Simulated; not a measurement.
# V_C in C (Fd-3m), charge −2, part 2 of 2

Aim: the structure, spin and electronic states of V_C in C (Fd-3m) with charge −2. The model is a cell of 128 host atoms with 1 C taken out.

Plane-wave PAW DFT, PBEsol; relaxation and single points of a defect supercell at fixed charge in a uniform background.

So far: The starting structure; Relaxing the atoms, PBEsol.

**3. Single point on the relaxed structure**

Level of this step: plane-wave PAW DFT, PBEsol; single point of a charged defect supercell on the structure relaxed with PBEsol; PAW set soft_1.

The relaxed structure is kept and the sampling changed to a 2×2×2 shifted mesh. This run also reports how far each state near the gap is spread.

The sampling is now a 2×2×2 shifted mesh.

File qm2.point/input.yaml:

```yaml
crystal:
  checkpoint: "../qm2.relax.run"
  host: checkpoint
total_charge: -2
basis:
  ecutwfc: 420
  xc_grid: 2
hamiltonian:
  xc: pbesol
  pseudopotentials: { kind: paw, paw: { folder: soft_1 }, xc_functional: pbe }
kpoints:
  mp_grid: { grid: [2, 2, 2], shift: [0.5, 0.5, 0.5] }
scf:
  occupations: { method: fermi_dirac, width: 0.01 }
  max_iter: 100
output:
  forces: true
  eigenvalues: true
  charged_corrections:
    epsilon: 5.87
    static_epsilon: 5.87
    defect_position: [0.5, 0.5, 0.5]
  eigenstates: { localisation: true }
  populations: true
  band_densities: [{ bands: [v1, v1] }, { bands: [c1, c1] }]
  write_density: true
  write_potential: true
  volumetric_format: npy
checkpoint:
  read: "../qm2.relax.run"
  write: "../qm2.point.run"
  compress: false
  write_wavefunctions: false
  write_every: 100000
```

Started as:

```sh
> dft run input.yaml --threads 8 --pin off --max-ram 15073MiB --backend cpu --events-out ev --progress --plain --runs-dir out
```

Numbers of over 12 decimals in the logs are rounded to 6 here.

Output:

```text
[...]
crystal.checkpoint: the structure is that of <dir>, a `relax` run, at its step 6: its result, under pbesol at a charge of -2 e; 127 atoms read, 0 with a starting moment; crystal.structure_sha256 for this input is
[...]
Crystal: 127 atoms, lattice volume = 718.100 Å³
Basis set: ecut = 420 eV, 14163 PW (Γ), exchange–correlation on 144×144×144 points (8 copies of the dense FFT grid, shifted against one another)
Bands: 382, of which v1, the nominal top of the filled ones, is band 255 counted from 1 (254 counted from 0)
Symmetry: 1 space group operations
[...]
k-points: 4 of 8 (time reversal used)
[...]
Stability of the state it starts from, as read at its close in the unpolarized treatment: not read negative (Ritz values of 1 − χ₀K, real part plus size of imaginary part, from 1.3 to 1.8, by its mixing steps under no symmetry)
[...]
iter 1 solved again at ethr=1.31e-4 eV; its pass at ethr=3.10e-3 eV (dr2=6.68e-1 eV) is discarded
[...]
SCF iter   8: F=-31289.196284 eV  HF=-31289.196284 eV  |F-HF|=2.85e-8  |Δ(HF+E_count)|=   1.00e-8  Δρ=2.06e-6  dr2=3.69e-8  ethr=1.96e-11  ⟨swp⟩=8.0  Hψ=7063  notcnv=0
SCF 1 converged in 8 iterations: F = -31289.196284 eV  dr2 = 3.69e-8
[...]
SCF converged after 8 iterations
Free energy (F): -31289.196284 eV
[...]
Internal energy: -31289.193695 eV  (E = F + TS)
E sigma→0 (E₀):  -31289.194989 eV
Entropy (-TS):   -0.002589 eV (-0.020 meV/atom)
Fermi energy:    16.023733 eV
[...]
--- Forces (eV/Å), atoms counted from 1 ---
  atom   1  C      0.03509812     0.03728168     0.03754819
  atom   2  C     -0.01079829    -0.04601636    -0.04672643
  [... 51 atoms left out ...]
  atom  54  C      0.04932932     0.25238429     0.24772128
  atom  55  C      0.07213573    -0.11864132     0.01554989
  [... 5 atoms left out ...]
  atom  61  C      0.07099376     0.01447104    -0.11373407
  [... 15 atoms left out ...]
  atom  77  C      0.02707431    -0.00089556     0.01449334
  atom  78  C      0.01669849    -0.11138451     0.07210860
  [... 5 atoms left out ...]
  atom  84  C      0.00345327     0.06858216    -0.10715524
  atom  85  C      0.00883859    -0.11705514    -0.11898306
  atom  86  C      0.04634769     0.04183933    -0.09166660
  [... 21 atoms left out ...]
  atom 108  C     -0.02301750     0.05139371    -0.04667139
  [... 5 atoms left out ...]
  atom 114  C     -0.01843827    -0.04936117     0.04734501
  [... 13 atoms left out ...]
  max |Σ_I F_I| component: 5.68e-5 eV/Å
--- Charged-cell corrections in eV (Makov–Payne, q = -2.000 e, ε = 5.870) ---
[...]
E_corr1          = +1.582420  (monopole, q²α_M/2εL)
[...]
--- Band table (eV) ---
[...]
[... further k-points left out ...]
--- Löwdin populations: 127 sites ---
  site symbol       q [e]
     0      C      3.9972
     1      C      3.9979
  [... 51 atoms left out ...]
    53      C      4.1640
    54      C      3.9848
  [... 5 atoms left out ...]
    60      C      3.9848
  [... 15 atoms left out ...]
    76      C      3.9846
    77      C      4.1798
  [... 5 atoms left out ...]
    83      C      4.1795
    84      C      4.1725
    85      C      3.9842
  [... 21 atoms left out ...]
   107      C      3.9843
  [... 5 atoms left out ...]
   113      C      3.9843
  [... 13 atoms left out ...]
  spilling = 0.003487 (of n_electrons = 510.000000)
--- Band densities, each state counted as filled ---
  window                                       electrons  max residual (eV)  cut levels
  bands: [v1, v1]                               2.000000             3.3e-9           0
  bands: [c1, c1]                               2.000000             4.2e-4           0
```

Elapsed: 2.1 min, on 8 threads of Arm Neoverse N1, shared host; peak memory 5.3 GiB; 16 min of CPU time.

Reading the cycles: dr2 is the Hartree energy of the density residual (eV), the measure of convergence; HF is the Harris–Foulkes estimate of the energy, which meets the free energy F at convergence.

Under PBEsol at a 2×2×2 shifted mesh the largest force component on this structure is 0.25 eV/Å, so it isn't at rest in these settings.

From eigenstates.tsv, first k-point; energies on the run's zero. The participation number counts the atoms that a state is spread over, of 127; bands count from 0.

```
spin  band  energy (eV)  occupation  participation  largest share on  share
both   249       12.380        2.00           46.5               C54   0.07
both   250       12.538        2.00           28.9               C54   0.09
both   251       12.916        2.00          121.1               C54   0.01
both   252       12.937        2.00          120.6               C78   0.01
both   253       15.767        2.00            5.4               C85   0.38
both   254       15.998        1.86            5.7               C78   0.29
both   255       16.235        0.00            8.7               C54   0.26
both   256       17.855        0.00          117.5               C95   0.01
both   257       17.877        0.00          116.3               C95   0.02
both   258       17.894        0.00          113.8               C43   0.02
both   259       17.896        0.00          113.5               C39   0.01
```

Under PBEsol at the first k-point of a 2×2×2 shifted mesh, the highest filled state is spread over 6 of 127 atoms, and the lowest empty one, 0.24 eV above it, is spread over 9 of 127 atoms.

Löwdin populations of the atoms near the centre, and their excess over far atoms of the same element, which can also hold differences between inequivalent host sites (the log counts sites from 0):

```
atom  distance from the centre (Å)  electrons  excess
 C78                          1.63      4.180   0.182
 C85                          1.63      4.172   0.175
 C54                          1.63      4.164   0.166
 C84                          1.63      4.180   0.182
 C55                          2.47      3.985  -0.013
 C61                          2.47      3.985  -0.013
C108                          2.48      3.984  -0.013
 C86                          2.48      3.984  -0.013
```

Smooth density of the highest filled band in the ac plane at fractional y = 0.500, through the centre, with atoms of C within 0.45 Å of it.

Ten steps, logarithmic in the rise over the least value, from '_' (0.00 Å⁻³) to '@' (0.15 Å⁻³), each cell a mean:
```
----..__________________..::----::..______________..::::
::::::..__________________..::::::..________..________..
..::::::..________________::::::::..________....________
__..--==--::..__..__......::====--..________......______
____--====--::....__......::==++++--..______......______
____..::----::::..______..::------::..__________________
__________..----::________..--==::..____________________
________..::--==--::..__..::----==--::__________________
____::..__--====--**++--::==****======::__..::____....__
....--==::::======%%%%**--==##@@%%======::::==--....::::
::::--++==::--==--%%@@%%++--**%%@@%%====--::++++--::----
----::======----::++%%##**----**%%%%**::--::==++==::::--
..::....::--::....::++**++==--==++**++--....::----::..::
________________..__..--++**####**++==::__....__________
______________..::::....--**%%@@@@##++::__..--::..______
________________::==--....==##@@@@%%**--__::====::______
__________________::----::..--==++++==::..::--==::______
____________________..::..::--------------::::::..______
__________________________::------====--::::--..________
________________________..--====::::::::..--++==::______
__________________________::==**++::______--++++==..____
__________________________..--==++--..____::==++==::..__
..______________________..::--::::....______..::....::--
::________________________::----::..____________..::----
```
Columns run along a (10.1 Å), rows up along c (10.1 Å). Atoms in or near the plane, at fractional coordinates: C at (0.00, 0.00), C at (0.00, 0.25), C at (0.00, 0.50), C at (0.00, 0.75), C at (0.25, 0.00), C at (0.25, 0.25), C at (0.25, 0.50), C at (0.25, 0.74), C at (0.50, 0.00), C at (0.50, 0.25), C at (0.50, 0.74), C at (0.75, 0.00), C at (0.75, 0.25), C at (0.75, 0.50) and more.

Smooth density of the lowest empty band in the ac plane at fractional y = 0.500, through the centre, with atoms of C within 0.45 Å of it.

Values in Å⁻³, 13 rows by 16 columns, each cell a mean:
```
0.01 0.00 0.00 0.00 0.00 0.00 0.00 0.00 0.01 0.00 0.00 0.00 0.00 0.00 0.00 0.00
0.00 0.01 0.01 0.00 0.00 0.00 0.00 0.00 0.01 0.00 0.00 0.00 0.00 0.00 0.00 0.00
0.00 0.01 0.02 0.01 0.00 0.01 0.01 0.00 0.01 0.01 0.00 0.00 0.00 0.00 0.00 0.00
0.00 0.00 0.00 0.01 0.01 0.00 0.00 0.00 0.01 0.01 0.00 0.00 0.00 0.00 0.00 0.00
0.00 0.00 0.00 0.01 0.01 0.03 0.02 0.02 0.03 0.01 0.01 0.00 0.00 0.00 0.00 0.00
0.00 0.01 0.01 0.00 0.00 0.12 0.10 0.02 0.07 0.13 0.02 0.00 0.01 0.01 0.00 0.00
0.00 0.00 0.01 0.00 0.00 0.03 0.04 0.01 0.01 0.03 0.03 0.00 0.00 0.01 0.00 0.00
0.00 0.00 0.00 0.00 0.00 0.00 0.00 0.01 0.06 0.06 0.01 0.00 0.00 0.00 0.00 0.00
0.00 0.00 0.00 0.00 0.00 0.00 0.00 0.00 0.04 0.08 0.02 0.00 0.00 0.00 0.00 0.00
0.00 0.00 0.00 0.00 0.00 0.00 0.00 0.00 0.01 0.01 0.01 0.01 0.00 0.00 0.00 0.00
0.00 0.00 0.00 0.00 0.00 0.00 0.00 0.00 0.01 0.01 0.01 0.00 0.01 0.01 0.00 0.00
0.00 0.00 0.00 0.00 0.00 0.00 0.00 0.00 0.01 0.01 0.00 0.00 0.01 0.01 0.00 0.00
0.00 0.00 0.00 0.00 0.00 0.00 0.00 0.00 0.01 0.00 0.00 0.00 0.00 0.00 0.00 0.01
```
Columns run along a (10.1 Å), rows up along c (10.1 Å). Atoms in or near the plane, at fractional coordinates: C at (0.00, 0.00), C at (0.00, 0.25), C at (0.00, 0.50), C at (0.00, 0.75), C at (0.25, 0.00), C at (0.25, 0.25), C at (0.25, 0.50), C at (0.25, 0.74), C at (0.50, 0.00), C at (0.50, 0.25), C at (0.50, 0.74), C at (0.75, 0.00), C at (0.75, 0.25), C at (0.75, 0.50) and more.

Electrostatic potential energy in the ac plane at fractional y = 0.500, through the centre, with atoms of C within 0.45 Å of it. With pseudopotentials it is smooth inside the atoms' cores, unlike the true potential.

Ten even steps from '0' (-45 eV) to '9' (18 eV), each cell a mean:
```
0268983026898302689730278983
6579998657899865799986578998
8778999877899987789998678999
8546888864688886468888546888
4655764565576456557534655753
0378850037785003788500378850
0268983016998301689730268973
6579998657999865799986578998
8778999877999997789998778999
7546888755799997458888646888
4655753465799999757534655753
0378850047899999988500378850
0268973027999999999841278973
6578998667999999999986679998
8778999877899999999998778999
8546888864688887678888646888
4655753465575247667524655753
0378850037885003788400478850
0268983026898412699741279973
6578998657899866799986689998
8778999877899987789998778999
8546888854688886468888646888
4655753565575346557534655753
0378850037785003788500378850
```
Columns run along a (10.1 Å; values clipped at the 3rd and 97th percentile), rows up along c (10.1 Å). Atoms in or near the plane, at fractional coordinates: C at (0.00, 0.00), C at (0.00, 0.25), C at (0.00, 0.50), C at (0.00, 0.75), C at (0.25, 0.00), C at (0.25, 0.25), C at (0.25, 0.50), C at (0.25, 0.74), C at (0.50, 0.00), C at (0.50, 0.25), C at (0.50, 0.74), C at (0.75, 0.00), C at (0.75, 0.25), C at (0.75, 0.50) and more.

From the caveats of place-levels on the PBEsol run of this state at a 2×2×2 shifted mesh, each cut to its opening words:

- charge −2: it parts from the run that its charge is read beside by 2 carriers, of which the mean alone is read, by its potential at epsilon 5.87, taken for that of held [...]

**4. What came out**

| Property | Result |
| --- | --- |
| charge | −2 |
| total moment | none, the run has no spin polarisation |
| energy over the lowest state of this charge, uncorrected | 0.26 eV |
| energy gained in the first finished relaxation of this state as set up | 8.17 eV, from the randomly displaced start |
| largest displacement from the ideal sites | 0.11 Å |
| atoms nearest to the centre | C 1.63, C 1.63, C 1.63, C 1.63, C 2.47, C 2.47, C 2.48, C 2.48, C 2.48, C 2.48, C 2.48, C 2.48, C 2.52, C 2.53 Å |
| correction by place-levels, image charge and alignment (PBEsol) | 1.79 eV |
| highest filled state at the first k-point | spread over 6 of 127 atoms |
| lowest empty state at the first k-point | 0.24 eV above it, spread over 9 of 127 atoms |

**Reading.** At charge −2 the cell relaxes by 8.17 eV from its start (a figure that depends in part on that start) in its first finished relaxation; after the last one (PBEsol) atoms stand up to 0.11 Å from the ideal sites; at the first k-point the highest filled state is spread over 6 of 127 atoms and the lowest empty one lies 0.24 eV above it. place-levels (PBEsol) holds charge −2 at 2 μB (lowest) and 0 μB (0.27 eV over the lowest), and puts (−1/−2) at 3.68 eV above the valence top, with a gap of 4.02 eV. Another run of this charge, with another spin or start, lies 0.26 eV lower under PBEsol at a 2×2×2 shifted mesh, so this is not the ground state. The energy fell by 8.174 eV from the randomly displaced start; against the sites as typed, C54 ends farthest off, by 0.11 Å, once the mean shift is taken out. What this leaves open: PBEsol makes the gap too small and tends to spread out bound carriers; force components of up to 0.25 eV/Å remain in a run at the final settings.

[Logs are printed without paths, hosts, clocks, repeated set-up lines and the standing remarks that a program may print on its own settings, such as how far it seeks lower states.]

[Hosts, paths, dates, database ids (printed as entryN), source tags and the programs' standing remarks are cut or masked in the printed files.]

[A defect's name tells the site on which it was built; relaxed atoms can leave that site.]

[For some hosts the program warned that the k-mesh of the response run may be too coarse for force constants and the static dielectric constant; such warnings are not shown here.]
